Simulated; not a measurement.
## LaMnSi2: parallel and opposed starts

Aim: find out whether LaMnSi2 carries moments, and which collinear order costs least.

Main program and level: unnamed code; PBEsol; plane-wave spin-polarised DFT, collinear, default PAW files, self-consistent single point.

In doubt: warnings of the run leave room for a lower electronic state (steps 3, 4), so energies may not be the lowest and differences between runs may mislead.

**1. Set-up**

It takes space group Cmcm (No. 63, orthorhombic). Conventional cell: a = 4.191 Å, b = 17.680 Å, c = 4.073 Å, α = 90.00°, β = 90.00°, γ = 90.00°. Nearest to La lie 11 Si at 3.11 to 3.73 Å and 4 Mn at 3.28 to 3.30 Å. Nearest to Mn lie 4 Si at 2.33 to 2.42 Å and 4 Mn at 2.92 Å and 4 La at 3.28 to 3.30 Å. Si has 3 Si at 2.46 to 2.58 Å and 6 La at 3.11 to 3.38 Å nearest. Nearest to Si lie 4 Mn at 2.33 to 2.42 Å and 5 Si at 2.46 to 3.74 Å and 5 La at 3.24 to 3.73 Å. Farther neighbours are not listed.

**2. Start 1: ferro ++**

The first start has every moment pointing the same way.

File input.yaml:

```yaml
crystal:
  lattice:
    - [2.0955, -8.84, 0.0]
    - [2.0955, 8.84, 0.0]
    - [0.0, 0.0, 4.073]
  atoms:
    - { symbol: La, position: [0.8948, 0.1052, 0.25] }
    - { symbol: La, position: [0.1052, 0.8948, 0.75] }
    - { symbol: Mn, position: [0.2522, 0.7478, 0.25], spin: 3.5 }
    - { symbol: Mn, position: [0.7478, 0.2522, 0.75], spin: 3.5 }
    - { symbol: Si, position: [0.545, 0.455, 0.25] }
    - { symbol: Si, position: [0.455, 0.545, 0.75] }
    - { symbol: Si, position: [0.684, 0.316, 0.25] }
    - { symbol: Si, position: [0.316, 0.684, 0.75] }
magnetization:
  spin_polarized: true
kpoints:
  mp_grid: { grid: [8, 8, 8] }
hamiltonian:
  xc: pbesol
scf:
  occupations: { method: fermi_dirac, width: 0.1 }
checkpoint:
  write: ground.run
  compress: false
  write_wavefunctions: false
  write_every: 100000
```

The run is started by

```
> dft run input.yaml --threads 4 --pin off --max-ram 15360MiB --backend cpu --events-out ev --progress --plain --runs-dir out
```

Numbers of over 12 decimals in the logs are rounded to 6 here.

The program printed:

```text
basis.fft_grid_basis auto: the FFT boxes are laid along the combinations [[1, 1, 0], [0, 1, 0], [0, 0, 1]] of the cell's own vectors, 4.191, 9.085 and 4.073 Å long. The dense box has 30×64×30 points. Along the cell's own vectors, as sized, it would have 64×64×30, 2.13 times as many. Of the 8 symmetry operations that the crystal satisfies within crystal.symmetry.tolerance (time reversal apart; of a slab, those that ke [...]
Engine: dft, aarch64-unknown-linux-gnu
Pseudopotentials: kind: paw
Pseudopotential: La, paw, valence charge 11, recommended cutoff 420 eV (normal), La.paw
Pseudopotential: Mn, paw, valence charge 15, recommended cutoff 420 eV (normal), Mn.paw
Pseudopotential: Si, paw, valence charge 4, recommended cutoff 420 eV (normal), Si.paw
Functional definition: PBEsol
  exchange = pbesol_x
  correlation = pbesol_c
Crystal: 8 atoms, lattice volume = 150.898 Å³
Basis set: ecut = 420 eV, 2947 PW (Γ), FFT grids on a1+a2, a2, a3
Bands: 46, of which v1, the nominal top of the filled ones, is band 34 counted from 1 (33 counted from 0)
Symmetry: 8 space group operations
Space group: Cmcm (ITA 63), of the structure as read, at distance tolerance 5.3e-5 Å
Magnetic group: BNS 63.457 (UNI 555), of the structure as read, at distance tolerance 5.3e-5 Å
k-points: 105 of 512
Non-local potential: La, projectors of the file, l = 0: 3, l = 1: 2, l = 2: 2, l = 3: 3
Non-local potential: Mn, projectors of the file, l = 0: 3, l = 1: 2, l = 2: 3, l = 3: 1
Non-local potential: Si, projectors of the file, l = 0: 2, l = 1: 2, l = 2: 2
PAW form: soft (Blöchl's): semilocal exchange-correlation on the pseudo side does not see the compensation charge
PAW frozen core: La, regenerated for the run's functional, and the local potential with it (the file was generated under x = pbe(κ = 0.804, μ = 0.219515), c = pbe(β = 0.066725))
PAW frozen core: Mn, regenerated for the run's functional, and the local potential with it (the file was generated under x = pbe(κ = 0.804, μ = 0.219515), c = pbe(β = 0.066725))
PAW frozen core: Si, regenerated for the run's functional, and the local potential with it (the file was generated under x = pbe(κ = 0.804, μ = 0.219515), c = pbe(β = 0.066725))
PAW one-centre angular grid: La, 590 points (default); XC on 64 Gauss nodes
PAW one-centre angular grid: Mn, 590 points (default); XC on 64 Gauss nodes
PAW one-centre angular grid: Si, 110 points (default); XC on 64 Gauss nodes
Initial density: superposition of atomic densities (chi_scale 0.1, normalization cell, long waves kept (reshape's long-wave potential 0.28 eV rms))
Starting moments: Σ|m| = 7 μB on 2 of 8 sites
Initial wavefunctions: pseudopotential atomic-orbital guess
Functional: x = pbesol(κ = 0.804, μ = 0.123457), c = pbesol(β = 0.046)
SCF iter   1: F=—  HF=-22556.661967 eV  |F-HF|=—  |Δ(HF+E_count)|=         —  Δρ=1.18e-1 (↑1.18e-1 ↓2.00e-2)  dr2=3.86e1  dr2_m=3.99e0  M=3.956 μB ∫|m|=4.870 μB  β_m=0.30  ethr=3.10e-3  ⟨swp⟩=6.1  Hψ=39408  notcnv=0
Mixer restart at iter 1: flushing history
preconditioner: auto → Kerker (q_TF=auto, 2.389 Å⁻¹)  [metal: Δε(μ)=0.001 eV  Ē_g=8.360 eV  σ=0.100 eV  W_gap=0.00  n_scr=36 (ndim 8)  ℏωp=20.9 eV  f_vac=0.000  D(μ)=5.40/eV (n_scr^D=44)]
spin=Collinear: Kerker preconditioning applied to the charge; magnetization (m = ρ↑ − ρ↓) channel mixes plain (no charge-response kernel on spin).
SCF iter   2: F=—  HF=-22549.123627 eV  |F-HF|=—  |Δ(HF+E_count)|=    7.54e0  Δρ=3.24e-2 (↑3.24e-2 ↓2.46e-2)  dr2=4.46e0  dr2_m=9.46e-1  M=4.339 μB ∫|m|=5.066 μB  β_m=0.33  ethr=3.10e-3  ⟨swp⟩=7.6  Hψ=38929  notcnv=0  defer=22
SCF iter   3: F=—  HF=-22549.206035 eV  |F-HF|=—  |Δ(HF+E_count)|=   8.24e-2  Δρ=2.51e-2 (↑1.88e-2 ↓2.51e-2)  dr2=1.20e0  dr2_m=5.68e-1  M=4.058 μB ∫|m|=4.844 μB  β_m=0.64  ethr=3.10e-3  ⟨swp⟩=3.5  Hψ=14481  notcnv=0  defer=7
SCF iter   4: F=—  HF=-22550.870031 eV  |F-HF|=—  |Δ(HF+E_count)|=    1.66e0  Δρ=1.60e-2 (↑3.32e-3 ↓1.60e-2)  dr2=1.01e0  dr2_m=1.08e-1  M=3.298 μB ∫|m|=4.050 μB  β_m=0.83  ethr=1.76e-3  ⟨swp⟩=5.7  Hψ=22427  notcnv=0  defer=13
SCF iter   5: F=—  HF=-22550.817837 eV  |F-HF|=—  |Δ(HF+E_count)|=   5.22e-2  Δρ=8.53e-3 (↑8.53e-3 ↓8.38e-3)  dr2=3.60e-1  dr2_m=5.46e-4  M=3.216 μB ∫|m|=3.814 μB  β_m=0.87  ethr=1.49e-3  ⟨swp⟩=5.7  Hψ=21395  notcnv=0  defer=40
SCF iter   6: F=—  HF=-22550.862164 eV  |F-HF|=—  |Δ(HF+E_count)|=   4.43e-2  Δρ=2.71e-3 (↑2.71e-3 ↓2.35e-3)  dr2=3.05e-2  dr2_m=2.09e-4  M=3.292 μB ∫|m|=3.906 μB  β_m=0.93  ethr=5.30e-4  ⟨swp⟩=3.5  Hψ=16907  notcnv=0  defer=12
SCF iter   7: F=—  HF=-22550.869007 eV  |F-HF|=—  |Δ(HF+E_count)|=         —  Δρ=5.65e-4 (↑4.56e-4 ↓5.65e-4)  dr2=1.26e-3  dr2_m=2.93e-5  M=3.334 μB ∫|m|=3.952 μB  β_m=0.93  ethr=4.48e-5  ⟨swp⟩=2.8  Hψ=15996  notcnv=0  defer=4
Mixer restart at iter 7: flushing history
SCF iter   8: F=—  HF=-22550.870052 eV  |F-HF|=—  |Δ(HF+E_count)|=   1.04e-3  Δρ=1.20e-3 (↑1.20e-3 ↓3.92e-4)  dr2=2.77e-3  dr2_m=2.60e-4  M=3.350 μB ∫|m|=3.969 μB  β_m=0.93  ethr=1.86e-6  ⟨swp⟩=2.8  Hψ=18685  notcnv=0
SCF iter   9: F=—  HF=-22550.869558 eV  |F-HF|=—  |Δ(HF+E_count)|=   4.94e-4  Δρ=2.20e-4 (↑1.81e-4 ↓2.20e-4)  dr2=6.64e-5  dr2_m=5.17e-5  M=3.349 μB ∫|m|=3.970 μB  β_m=0.97  ethr=1.86e-6  ⟨swp⟩=2.0  Hψ=17097  notcnv=0  defer=1
SCF iter  10: F=—  HF=-22550.869548 eV  |F-HF|=—  |Δ(HF+E_count)|=   9.70e-6  Δρ=6.62e-5 (↑6.62e-5 ↓4.95e-5)  dr2=1.21e-5  dr2_m=4.02e-6  M=3.349 μB ∫|m|=3.972 μB  β_m=0.98  ethr=9.76e-8  ⟨swp⟩=2.3  Hψ=12719  notcnv=0
SCF iter  11: F=—  HF=-22550.869548 eV  |F-HF|=—  |Δ(HF+E_count)|=   3.11e-7  Δρ=2.76e-5 (↑2.76e-5 ↓1.57e-5)  dr2=2.24e-6  dr2_m=7.77e-8  M=3.349 μB ∫|m|=3.972 μB  β_m=0.97  ethr=1.79e-8  ⟨swp⟩=2.3  Hψ=12869  notcnv=0
SCF iter  12: F=—  HF=-22550.869548 eV  |F-HF|=—  |Δ(HF+E_count)|=   3.08e-7  Δρ=8.36e-6 (↑8.36e-6 ↓6.77e-6)  dr2=4.88e-7  dr2_m=4.02e-9  M=3.348 μB ∫|m|=3.972 μB  β_m=0.98  ethr=3.30e-9  ⟨swp⟩=2.0  Hψ=12914  notcnv=0
SCF iter  13: F=—  HF=-22550.869548 eV  |F-HF|=—  |Δ(HF+E_count)|=   2.58e-9  Δρ=2.22e-6 (↑1.60e-6 ↓2.22e-6)  dr2=4.70e-8  dr2_m=4.41e-10  M=3.348 μB ∫|m|=3.972 μB  β_m=0.99  ethr=7.18e-10  ⟨swp⟩=2.0  Hψ=12337  notcnv=0
SCF iter  14: F=-22550.869548 eV  HF=-22550.869548 eV  |F-HF|=6.98e-9  |Δ(HF+E_count)|=   1.03e-9  Δρ=1.03e-6 (↑7.19e-7 ↓1.03e-6)  dr2=7.41e-9  dr2_m=6.57e-11  M=3.348 μB ∫|m|=3.972 μB  ethr=6.91e-11  ⟨swp⟩=1.7  Hψ=25092  notcnv=0
SCF 1 converged in 14 iterations: F = -22550.869548 eV  dr2 = 7.41e-9
  greatest PAW one-centre occupation: 1.000 electrons in one spin orbital (limit 2), on the Mn atom at site 3 (counted from 0), in its partial waves of l = 1
SCF converged after 14 iterations
Magnetization: 3.3485 μB (35.6742 up, 32.3258 down)
Absolute magnetization: 3.9766 μB (∫|ρ↑−ρ↓|, with the PAW one-centre terms)
Spin contamination: 0.2275 ħ² per cell (⟨S²⟩ above its minimum at these occupations)
Per-site moments (μB) at R_I (Å): [(-0.011832, 1.282820), (-0.011832, 1.282820), (1.664406, 0.960309), (1.664406, 0.960309), (-0.00665667, 1.013727), (-0.00665667, 1.013727), (-0.058557, 0.960309), (-0.058557, 0.960309)]
Free energy (F): -22550.869548 eV
Harris-Foulkes:  -22550.869548 eV  (|F-HF|=6.98e-9)
Internal energy: -22550.726517 eV  (E = F + TS)
E sigma→0 (E₀):  -22550.798033 eV
Entropy (-TS):   -0.143031 eV (-17.879 meV/atom)
Fermi energy:    11.820403 eV
--- Per-component energies (eV) ---
  E_band       = -518.548347
  E_kinetic    = 1164.189911
  E_local      = -7574.611290  (includes V_loc(G=0)·N_el)
  E_nonlocal   = 780.548318
  E_hartree    = 3312.412262
  E_xc         = -726.490818
  E_vxc        = -778.952385  (∫ρ·V_xc dr)
  E_paw        = -15192.817714  (= ΣΔE_a)
  E_vpaw       = -734.537978  (= ΣTr[D̂ρ^β])
  E_aug_tail   = 0.000005  (compensation charges beyond the density's cutoff)
  E_ewald      = -4314.761753
  E_core_change = 0.804562  (= ΣΔE_core)
  E_smearing   = -0.143031  (= −TS)
  E_closure    = 0.000000  (closes the sum)
  Σ components = -22550.869548   (vs F -22550.869548, Δ=0.00e0)
```

Elapsed: 53 s, on 4 threads of Arm Neoverse V1, shared host; peak memory 1.2 GiB.

Site moment by atom:

```tsv
atom	site moment (μB)
La1	-0.01
La2	-0.01
Mn3	1.66
Mn4	1.66
Si5	-0.01
Si6	-0.01
Si7	-0.06
Si8	-0.06
```

The run ends ferromagnetic, with moments up to 1.66 μB.

**3. Order 2, typed as antiferro +−**

Now an order with opposed moments, at the same cutoff and smearing.

input.yaml: that of step 2 with these lines changed.

```diff
@@ -9,3 +9,3 @@
     - { symbol: Mn, position: [0.2522, 0.7478, 0.25], spin: 3.5 }
-    - { symbol: Mn, position: [0.7478, 0.2522, 0.75], spin: 3.5 }
+    - { symbol: Mn, position: [0.7478, 0.2522, 0.75], spin: -3.5 }
     - { symbol: Si, position: [0.545, 0.455, 0.25] }
```

The program printed:

```text
[...]
Crystal: 8 atoms, lattice volume = 150.898 Å³
Basis set: ecut = 420 eV, 2947 PW (Γ), FFT grids on a1+a2, a2, a3
Bands: 46, of which v1, the nominal top of the filled ones, is band 34 counted from 1 (33 counted from 0)
Symmetry: 4 space group operations
[...]
k-points: 105 of 512 (time reversal used)
[...]
Starting moments: Σ|m| = 7 μB on 2 of 8 sites
Starting magnetic order: antiferromagnet; an inversion exchanges its spin sublattices: spin-degenerate at every k-point
[...]
SCF iter   1: F=—  HF=-22556.162898 eV  |F-HF|=—  |Δ(HF+E_count)|=         —  Δρ=7.81e-2 (↑7.81e-2 ↓7.81e-2)  dr2=4.19e1  dr2_m=2.44e0  M=0.001 μB ∫|m|=5.619 μB  β_m=0.30  ethr=3.10e-3  ⟨swp⟩=6.1  Hψ=40371  notcnv=0
[...]
SCF iter  14: F=-22550.697608 eV  HF=-22550.697608 eV  |F-HF|=7.81e-9  |Δ(HF+E_count)|=   1.44e-9  Δρ=1.27e-6 (↑1.27e-6 ↓1.10e-6)  dr2=8.35e-9  dr2_m=1.72e-10  M=0.000 μB ∫|m|=4.917 μB  ethr=6.76e-11  ⟨swp⟩=1.5  Hψ=23592  notcnv=0
SCF 1 converged in 14 iterations: F = -22550.697608 eV  dr2 = 8.35e-9
[...]
Starting moments: Σ|m| = 7 μB on 2 of 8 sites; this step starts from the density that it was given
[...]
iter 1 solved again at ethr=1.24e-11 eV; its pass at ethr=1.47e-6 eV (dr2=8.42e-9 eV) is discarded
[...]
SCF iter   4: F=—  HF=-22550.869673 eV  |F-HF|=—  |Δ(HF+E_count)|=   1.62e-2  Δρ=8.39e-4 (↑4.44e-4 ↓8.39e-4)  dr2=3.34e-3  dr2_m=7.34e-5  M=3.348 μB ∫|m|=3.971 μB  ethr=1.47e-6  ⟨swp⟩=1.1  Hψ=31485  notcnv=0
this SCF's setup event announced max_iter 4: a cap that the engine derives, which gives way to 186 iterations because this look along open shells stands lower than the state that it set out from. From here on the SCF can send more iterations than it announced.
SCF iter   5: F=—  HF=-22550.869555 eV  |F-HF|=—  |Δ(HF+E_count)|=   1.18e-4  Δρ=1.70e-4 (↑8.66e-5 ↓1.70e-4)  dr2=1.48e-4  dr2_m=2.78e-6  M=3.348 μB ∫|m|=3.972 μB  ethr=1.47e-6  ⟨swp⟩=1.0  Hψ=20292  notcnv=0
[...]
SCF iter  10: F=-22550.869548 eV  HF=-22550.869548 eV  |F-HF|=8.87e-9  |Δ(HF+E_count)|=  3.27e-11  Δρ=1.17e-6 (↑1.17e-6 ↓1.02e-6)  dr2=9.15e-9  dr2_m=5.18e-11  M=3.348 μB ∫|m|=3.972 μB  ethr=1.27e-11  ⟨swp⟩=1.0  Hψ=23990  notcnv=0
SCF 2 converged in 10 iterations: F = -22550.869548 eV  dr2 = 9.15e-9
[...]
WARN: an SCF from ferromagnetic starting moments (0.00, 0.00, -3.50, -3.50, 0.00, 0.00, 0.00, 0.00 Bohr magnetons, atom by atom) was not made, by what the run has read of turns of its moments that order reads lower: the deck asks for what bars it, or types moments that do (magnetization.spin_polarized, in the input reference, names some of the keys), or the run goes by scf.lower_state_search: light, the default, which as a rule tries one only behind a close that has lost an order of both signs, or on which an open d or half-filled 4f shell of a PAW file has lost a moment that was set nearer to Hund's than to what is left; [rest of the remark cut]
SCF converged after 14 iterations
Magnetization: 0.0000 μB (34.0000 up, 34.0000 down)
Absolute magnetization: 4.9254 μB (∫|ρ↑−ρ↓|, with the PAW one-centre terms)
[...]
Per-site moments (μB) at R_I (Å): [(-0.000599972, 1.282820), (0.000599952, 1.282820), (2.013277, 0.960309), (-2.013269, 0.960309), (0.00243674, 1.013727), (-0.00243649, 1.013727), (0.00369851, 0.960309), (-0.00369884, 0.960309)]
Free energy (F): -22550.697608 eV
[...]
Internal energy: -22550.475086 eV  (E = F + TS)
E sigma→0 (E₀):  -22550.586347 eV
Entropy (-TS):   -0.222521 eV (-27.815 meV/atom)
Fermi energy:    11.868703 eV
[...]
```

Run time: 6.1 min. Hardware: 4 threads; peak memory 3.5 GiB; 24 min of CPU time.

Site moment by atom:

```tsv
atom	site moment (μB)
La1	0.00
La2	0.00
Mn3	2.01
Mn4	-2.01
Si5	0.00
Si6	0.00
Si7	0.00
Si8	0.00
```

The run ends antiferromagnetic, with moments up to 2.01 μB, 21.5 meV an atom above the first run in free energy.

**4. Run 3 (antiferro q=(0,0,1/2) +−+−)**

Wavevectors q are in fractions of the reciprocal vectors of the first cell as typed.

This order needs a doubled cell of 16 atoms.

File input.yaml:

```yaml
crystal:
  lattice:
    - [2.0955, -8.84, 0.0]
    - [2.0955, 8.84, 0.0]
    - [0.0, 0.0, 8.146]
  atoms:
    - { symbol: La, position: [0.8948, 0.1052, 0.125] }
    - { symbol: La, position: [0.8948, 0.1052, 0.625] }
    - { symbol: La, position: [0.1052, 0.8948, 0.375] }
    - { symbol: La, position: [0.1052, 0.8948, 0.875] }
    - { symbol: Mn, position: [0.2522, 0.7478, 0.125], spin: 3.5 }
    - { symbol: Mn, position: [0.2522, 0.7478, 0.625], spin: -3.5 }
    - { symbol: Mn, position: [0.7478, 0.2522, 0.375], spin: 3.5 }
    - { symbol: Mn, position: [0.7478, 0.2522, 0.875], spin: -3.5 }
    - { symbol: Si, position: [0.545, 0.455, 0.125] }
    - { symbol: Si, position: [0.545, 0.455, 0.625] }
    - { symbol: Si, position: [0.455, 0.545, 0.375] }
    - { symbol: Si, position: [0.455, 0.545, 0.875] }
    - { symbol: Si, position: [0.684, 0.316, 0.125] }
    - { symbol: Si, position: [0.684, 0.316, 0.625] }
    - { symbol: Si, position: [0.316, 0.684, 0.375] }
    - { symbol: Si, position: [0.316, 0.684, 0.875] }
magnetization:
  spin_polarized: true
kpoints:
  mp_grid: { grid: [8, 8, 4] }
hamiltonian:
  xc: pbesol
scf:
  occupations: { method: fermi_dirac, width: 0.1 }
checkpoint:
  write: ground.run
  compress: false
  write_wavefunctions: false
  write_every: 100000
```

The program printed:

```text
[...]
Crystal: 16 atoms, lattice volume = 301.797 Å³
Basis set: ecut = 420 eV, 5885 PW (Γ), FFT grids on a1+a2, a2, a3
Bands: 91, of which v1, the nominal top of the filled ones, is band 68 counted from 1 (67 counted from 0)
Symmetry: 4 space group operations
[...]
k-points: 78 of 256
[...]
Starting moments: Σ|m| = 14 μB on 4 of 16 sites
[...]
Free energy (F): -45101.654408 eV
[...]
Internal energy: -45101.365873 eV  (E = F + TS)
E sigma→0 (E₀):  -45101.510141 eV
Entropy (-TS):   -0.288534 eV (-18.033 meV/atom)
Fermi energy:    11.833577 eV
[...]
[key lines of the parts left out:]
SCF converged after 13 iterations
Magnetization: 0.0000 μB (68.0000 up, 68.0000 down)
```

The job ended after 97 s (4 threads; peak memory 2.8 GiB; 6.4 min of CPU time).

Site moment by atom:

```tsv
atom	site moment (μB)
La1	-0.01
La2	0.01
La3	-0.01
La4	0.01
Mn5	1.94
Mn6	-1.94
Mn7	1.94
Mn8	-1.94
Si9	0.01
Si10	-0.01
Si11	0.01
Si12	-0.01
Si13	-0.03
Si14	0.03
Si15	-0.03
Si16	0.03
```

The run ends antiferromagnetic, with moments up to 1.94 μB, 5.29 meV an atom above the first run in free energy.

[end of part 1 of 2]

[Logs and program files are shortened in this print: banners, set-up blocks, solver, clock and traceback lines can be left out without a mark of their own.]

[Logs are printed without paths, hosts, clocks, repeated set-up lines and the standing remarks that a program may print on its own settings, such as how far it seeks lower states.]

[Hosts, paths, dates, database ids (printed as entryN), source tags and the programs' standing remarks are cut or masked in the printed files.]

[Where a cell is said to come from a database of computed structures, the database is the Materials Project.]
